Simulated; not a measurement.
Entries from a set of simulations; values are calculated unless marked as measured.

## GaPO4 (P3_121): relaxation for a chemical potential

Symmetry: P3_121, No. 152, trigonal system. Conventional cell: a = 4.921 Å, b = 4.921 Å, c = 11.107 Å, α = 90.00°, β = 90.00°, γ = 120.00°. Ga has 4 O at 1.82 to 1.83 Å nearest. Nearest to P lie 4 O at 1.54 Å. O has 1 P at 1.54 Å and 1 Ga at 1.83 Å nearest. Nearest to O lie 1 P at 1.54 Å and 1 Ga at 1.82 Å. Farther neighbours and most contacts between anions are not listed.

```
method                                                                               : plane-wave PAW DFT, PBEsol; relaxation of a reference phase for chemical potentials; PAW set soft_1
program                                                                              : unnamed code
settings                                                                             : cutoff 420 eV, 6×6×3 k-mesh, smearing width 0.01 eV, PAW set soft 1
cost                                                                                 : 1 run, 70 s in all on 4 threads of Arm Neoverse V2, shared host (the runs of this entry)
formation energy from Ga (alpha-Ga (Cmce)), P (black phosphorus) and O (O2 molecule) : -2.173 eV/atom
volume per atom, start and end                                                       : 12.79 and 12.94 Å³
cell vectors at the end, lengths                                                     : 4.921, 4.921, 11.107 Å
```

The cell grew by 1.2 % in volume. From the first step to the last the energy fell by 0.045 eV, across changes of basis, and the largest move was 0.015 Å (O17 and 5 other atoms alike).

[Logs are printed without paths, hosts, clocks, repeated set-up lines and the standing remarks that a program may print on its own settings, such as how far it seeks lower states.]

[Hosts, paths, dates, database ids (printed as entryN), source tags and the programs' standing remarks are cut or masked in the printed files.]
